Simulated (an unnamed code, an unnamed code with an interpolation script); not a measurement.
Planning a run of the unnamed code on MgIn2S4 (Fd-3m). The input:

```yaml
crystal:
  lattice:
    - [0.0, 5.3435, 5.3435]
    - [5.3435, 0.0, 5.3435]
    - [5.3435, 5.3435, 0.0]
  atoms:
    - { symbol: Mg, position: [0.0, 0.0, 0.0] }
    - { symbol: Mg, position: [0.25, 0.25, 0.25] }
    - { symbol: In, position: [0.625, 0.625, 0.625] }
    - { symbol: In, position: [0.125, 0.625, 0.625] }
    - { symbol: In, position: [0.625, 0.625, 0.125] }
    - { symbol: In, position: [0.625, 0.125, 0.625] }
    - { symbol: S, position: [0.384, 0.384, 0.384] }
    - { symbol: S, position: [0.402, 0.866, 0.866] }
    - { symbol: S, position: [0.384, 0.384, 0.848] }
    - { symbol: S, position: [0.866, 0.402, 0.866] }
    - { symbol: S, position: [0.848, 0.384, 0.384] }
    - { symbol: S, position: [0.866, 0.866, 0.866] }
    - { symbol: S, position: [0.384, 0.848, 0.384] }
    - { symbol: S, position: [0.866, 0.866, 0.402] }
kpoints:
  mp_grid: { grid: [2, 2, 2] }
hamiltonian:
  xc: lda
  pseudopotentials: { kind: paw, paw: { folder: soft_1 }, xc_functional: pbe }
scf:
  occupations: { method: fixed }
gw:
  n_empty_bands: 799
  ecut_chi: 110.0
  qp_bands: [v24, c5]
  screening: { model: godby_needs }
```

```sh
dft run input.yaml --threads 2 --pin off --max-ram 92160MiB --backend cuda --events-out ev --progress --plain --runs-dir out --devices 1 --max-vram 13GiB
```

How long will it take on 1 × NVIDIA H100 80GB HBM3 (shared by 6 runs) with 2 threads of AMD EPYC 7R13 (Zen 3), shared host, and how much memory?

It took 36 s; on shared hardware allow 18 s to 73 s. Peak host memory was 2.1 GiB. The sizes that set the cost: 5961 plane waves a state, 3 irreducible k points, 859 bands summed, 821 plane waves in the screening and 8 SCF cycles.

The screening grows as filled bands × empty bands × pairs of k points, times the square of the screening basis for the matrix.

[Paths, hosts, dates, memory and timing lines, banners, echoed tables and standing remarks are left out of the program output.]

[Logs are printed without paths, hosts, clocks, repeated set-up lines and the standing remarks that a program may print on its own settings, such as how far it seeks lower states.]

[Runs of the session that timed out or met a known fault of the program may be left out.]

[Hosts, paths, dates, database ids (printed as entryN), source tags and the programs' standing remarks are cut or masked in the printed files.]
